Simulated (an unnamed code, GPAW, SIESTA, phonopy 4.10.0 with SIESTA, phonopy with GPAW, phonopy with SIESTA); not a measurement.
# SnSe2 (P-3m1): modes at Γ in several programs, part 2 of 2

Aim: the zone-centre modes of SnSe2 (P-3m1) from the forces on displaced atoms, in more than one program.

GPAW 26.7.0; DFT LDA, scalar-relativistic, plane waves, GPAW PAW setups (first level; the others are named where they enter).

So far. Step 4 (Forces on displaced atoms, GPAW LDA (own cell)): The largest force components lie between 0.14 and 0.25 eV/Å. Step 5 (From forces to phonons, GPAW LDA (own cell)): The lowest optical mode at Γ lies at 128 cm⁻¹.

## Step 7: Displaced cells, SIESTA LDA DZP (own cell)

Level of this step: DFT LDA, numerical atomic orbitals (DZP), PseudoDojo norm-conserving pseudopotentials converted to PSML (SIESTA).

Input file forces.py:

```python
import os
import numpy as np
from ase.io import read, write
from ase.units import Rydberg
from ase.calculators.siesta import Siesta
from ase.calculators.siesta.parameters import Species
from glob import glob

def calculator(label):
    return Siesta(label='siesta', directory=label, command='mpirun -n 4 siesta < PREFIX.fdf > PREFIX.out', xc='PW92', basis_set='DZP',
                  energy_shift=0.005 * Rydberg, mesh_cutoff=800 * Rydberg, spin='non-polarized', pseudo_path=os.path.abspath('pseudo'), symlink_pseudos=True,
                  species=[Species(symbol=e, basis_set='DZP', pseudopotential=e + '.psml') for e in ['Sn', 'Se']],
                  fdf_arguments={'kgrid.MonkhorstPack': ['9 0 0 0.0', '0 9 0 0.0', '0 0 4 0.0'], 'SCF.DM.Tolerance': 1e-6, 'MaxSCFIterations': 200, 'SCF.MustConverge': True,
                                 'ElectronicTemperature': '0.01 eV', 'SCF.Mixer.Weight': 0.2, 'SCF.Mixer.History': 8, 'Diag.ParallelOverK': True,
                                 'Grid.CellSampling': ['0.5 0.5 0.0', '0.5 0.0 0.5', '0.0 0.5 0.5']})

forces = []
for name in sorted(glob('POSCAR-*')):
    atoms = read(name, format='vasp')
    atoms.calc = calculator(name.replace('POSCAR', 'disp'))
    forces.append(atoms.get_forces())
    print(name, 'energy', round(atoms.get_potential_energy(), 6), 'eV  largest force', round(float(abs(forces[-1]).max()), 5), 'eV/A', flush=True)
np.save('forces.npy', np.array(forces))
```

Input file POSCAR:

```
Sn Se
 1.0000000000000000
     3.8877226878355606    0.0000000000000000    0.0000000000000000
    -1.9438613689177804    3.3668665961009583    0.0000000000000000
     0.0000000000000000    0.0000000000000000    5.6726619999999990
 Sn  Se 
   1   2
Direct
  0.0000000000000000  0.0000000000000000  0.0000000000000000
  0.3333333333333333  0.6666666666666666  0.2829885000000000
  0.6666666666666666  0.3333333333333333  0.7170115000000000
```

Input file displace.py:

```python
import phonopy
from phonopy.interface.calculator import read_crystal_structure, write_supercells_with_displacements

cell, info = read_crystal_structure('POSCAR', interface_mode='vasp')
ph = phonopy.Phonopy(cell, supercell_matrix=[1, 1, 1], primitive_matrix='P')
ph.generate_displacements(distance=0.02)
write_supercells_with_displacements('vasp', ph.supercell, ph.supercells_with_displacements)
ph.save('phonopy_disp.yaml')
print(len(ph.supercells_with_displacements), 'displaced supercells of', len(ph.supercell), 'atoms')
```

Run with:

```sh
> python displace.py
> python forces.py
```

Output:

```text
POSCAR-001 energy -8731.87909 eV  largest force 0.21941 eV/A
POSCAR-002 energy -8731.879871 eV  largest force 0.12196 eV/A
POSCAR-003 energy -8731.880014 eV  largest force 0.12425 eV/A
```

Numbers from this step:

```
net force left over, by displaced cell : 3.00e-5, 1.30e-4, 5.00e-5 eV/Å
```

The largest force components lie between 0.12 and 0.22 eV/Å.

## Step 8: From forces to phonons, SIESTA LDA DZP (own cell)

Input file phonons.py:

```python
import numpy as np
import phonopy

ph = phonopy.load('phonopy_disp.yaml', produce_fc=False, is_nac=False)
f = np.load('forces.npy')
ph.forces = f - f.mean(axis=1, keepdims=True)
ph.produce_force_constants()
ph.symmetrize_force_constants()
ph.run_qpoints([[0, 0, 0]])
print('THz', np.round(ph.qpoints.frequencies[0], 3))
ph.set_irreps([0, 0, 0], degeneracy_tolerance=0.05)
ph.show_irreps()
```

Run with:

```sh
> python phonons.py
```

Output:

```text
THz [-0.     0.     0.     4.25   4.25   4.356  4.356  5.063  6.925]

-------------------------------
  Irreducible representations
-------------------------------
q-point: [0. 0. 0.]
Point group: -3m
Point group at q-point: -3m

Original rotation matrices:

     1         2         3         4         5         6
 --------  --------  --------  --------  --------  --------
  1  0  0  -1  0  0   0 -1  0   0  1  0  -1  1  0   1 -1  0
  0  1  0   0 -1  0   1 -1  0  -1  1  0  -1  0  0   1  0  0
  0  0  1   0  0 -1   0  0  1   0  0 -1   0  0  1   0  0 -1

     7         8         9        10        11        12
 --------  --------  --------  --------  --------  --------
  0  1  0   0 -1  0   1 -1  0  -1  1  0  -1  0  0   1  0  0
  1  0  0  -1  0  0   0 -1  0   0  1  0  -1  1  0   1 -1  0
  0  0 -1   0  0  1   0  0 -1   0  0  1   0  0 -1   0  0  1

Transformation matrix:

 1.000  0.000  0.000
 0.000  1.000  0.000
 0.000  0.000  1.000

Rotation matrices after transformation matrix:

     E         i        C3        S6        C3        S6
 --------  --------  --------  --------  --------  --------
  1  0  0  -1  0  0   0 -1  0   0  1  0  -1  1  0   1 -1  0
  0  1  0   0 -1  0   1 -1  0  -1  1  0  -1  0  0   1  0  0
  0  0  1   0  0 -1   0  0  1   0  0 -1   0  0  1   0  0 -1

    C2'       sgd       C2'       sgd       C2'       sgd
 --------  --------  --------  --------  --------  --------
  0  1  0   0 -1  0   1 -1  0  -1  1  0  -1  0  0   1  0  0
  1  0  0  -1  0  0   0 -1  0   0  1  0  -1  1  0   1 -1  0
  0  0 -1   0  0  1   0  0 -1   0  0  1   0  0 -1   0  0  1

Character table:

  1 (  -0.000): Not found. Try adjusting tolerance value in IRREPS.
    ( 3,   0.0) ( 3, 180.0) ( 0,   0.0) ( 0,   0.0) ( 0,   0.0) ( 0,   0.0)
    ( 1, 180.0) ( 1,   0.0) ( 1, 180.0) ( 1,   0.0) ( 1, 180.0) ( 1,   0.0)

  4 (   4.250): Eg
    ( 2,   0.0) ( 2,   0.0) ( 1, 180.0) ( 1, 180.0) ( 1, 180.0) ( 1, 180.0)
    ( 0,   0.0) ( 0,   0.0) ( 0,   0.0) ( 0,   0.0) ( 0,   0.0) ( 0,   0.0)

  6 (   4.356): Eu
    ( 2,   0.0) ( 2, 180.0) ( 1, 180.0) ( 1,   0.0) ( 1, 180.0) ( 1,   0.0)
    ( 0,   0.0) ( 0,   0.0) ( 0,   0.0) ( 0,   0.0) ( 0,   0.0) ( 0,   0.0)

  8 (   5.063): A1g
    ( 1,   0.0) ( 1,   0.0) ( 1,   0.0) ( 1,   0.0) ( 1,   0.0) ( 1,   0.0)
    ( 1,   0.0) ( 1,   0.0) ( 1,   0.0) ( 1,   0.0) ( 1,   0.0) ( 1,   0.0)

  9 (   6.925): A2u
    ( 1,   0.0) ( 1, 180.0) ( 1,   0.0) ( 1, 180.0) ( 1,   0.0) ( 1, 180.0)
    ( 1, 180.0) ( 1,   0.0) ( 1, 180.0) ( 1,   0.0) ( 1, 180.0) ( 1,   0.0)
```

Worked out from the results:

```yaml
highest_optical_zone_centre_mode_no_lo_to_term: 231.0 cm⁻¹
lowest_optical_zone_centre_mode: 141.8 cm⁻¹
```

No LO-TO term; unit eigenvectors of the mass-weighted matrix. The modes at Γ (shares of kinetic energy by element, %):

```tsv
mode	frequency (cm⁻¹)	Sn %	Se %
1	0.0	43	57
2	0.0	43	57
3	0.0	43	57
4	141.8	0	100
5	141.8	0	100
6	145.3	57	43
7	145.3	57	43
8	168.9	0	100
9	231.0	57	43
```

Displacements in mode 5 (141.8 cm⁻¹), the largest set to 1:
```
Sn1  0.00  0.00  0.00
Se2 -0.52  1.00  0.00
Se3  0.52 -1.00  0.00
```

Displacements in mode 9 (231.0 cm⁻¹), the largest set to 1:
```
Sn1  0.00  0.00  1.00
Se2  0.00  0.00 -0.75
Se3  0.00  0.00 -0.75
```

The highest optical mode goes from 243 cm⁻¹ in the first level to 231 cm⁻¹, in a cell 1.1 % larger, which alone would push it that way.

## Step 9: Side by side: GPAW LDA 600 (own cell) and SIESTA LDA DZP (own cell)

Modes are matched by rank at each shared wavevector, so modes of unlike symmetry can be paired where their order differs.

Numbers from this step:

```yaml
root_mean_square_difference: 10.59 cm⁻¹
largest_difference: 13.76 cm⁻¹
```

Mode numbers are those of the first run; the acoustic modes at Γ are left out. Frequencies side by side, by row:

```tsv
q (reciprocal lattice)	mode	GPAW LDA 600 (own cell) (cm⁻¹)	SIESTA LDA DZP (own cell) (cm⁻¹)
0 0 0	4	128	141.8
0 0 0	5	128	141.8
0 0 0	6	145.2	145.3
0 0 0	7	145.2	145.3
0 0 0	8	181.2	168.9
0 0 0	9	242.9	231
```

The largest difference on the solved modes is 13.8 cm⁻¹, 5.7 % of the first level's highest frequency, between 128 and 142 cm⁻¹ as paired by rank.

## Step 10: The ladder

Results are set side by side.

Optical modes at the zone centre, no LO-TO term. Levels:

```tsv
level	volume (Å³/atom)	highest (cm⁻¹)	median (cm⁻¹)	lowest optical (cm⁻¹)	imaginary modes
GPAW LDA 600 (own cell)	24.49	242.9	145.2	128	0
SIESTA LDA DZP (own cell)	24.75	231	145.3	141.8	0
```

The highest mode spans 231.0 to 242.9 cm⁻¹ over the rows.

## Step 11: Results

| Quantity | Value |
| --- | --- |
| space group after relaxation | P-3m1 |
| highest and lowest optical mode, GPAW LDA 600 (own cell) | 243 and 128 cm⁻¹ |
| highest and lowest optical mode, SIESTA LDA DZP (own cell) | 231 and 142 cm⁻¹ |
| highest optical zone-centre mode (no LO-TO term) (first level) | 242.9 cm⁻¹ |

**Reading.** With GPAW LDA the optical modes of SnSe2 at the zone centre run from 128 to 243 cm⁻¹, so it is stable at Γ. Without the LO-TO term the highest polar mode is the transverse one. Each in its own relaxed cell, SIESTA LDA DZP misses GPAW LDA 600 by 4.4 % of its highest frequency (root mean square). Where modes are paired by rank, a crossing of modes can hide larger changes than these shares show. No row of the table has an imaginary mode at the zone centre; other wavevectors were not solved. No LO-TO term was added to the displaced-cell results, so polar modes near Γ lack their splitting. These are harmonic frequencies at zero temperature: anharmonic shifts and linewidths and thermal expansion are left out.

[Host names and launcher messages were left out of these logs when they were recorded.]

[Logs are printed without paths, hosts, clocks, repeated set-up lines and the standing remarks that a program may print on its own settings, such as how far it seeks lower states.]

[Hosts, paths, dates, database ids (printed as entryN), source tags and the programs' standing remarks are cut or masked in the printed files.]
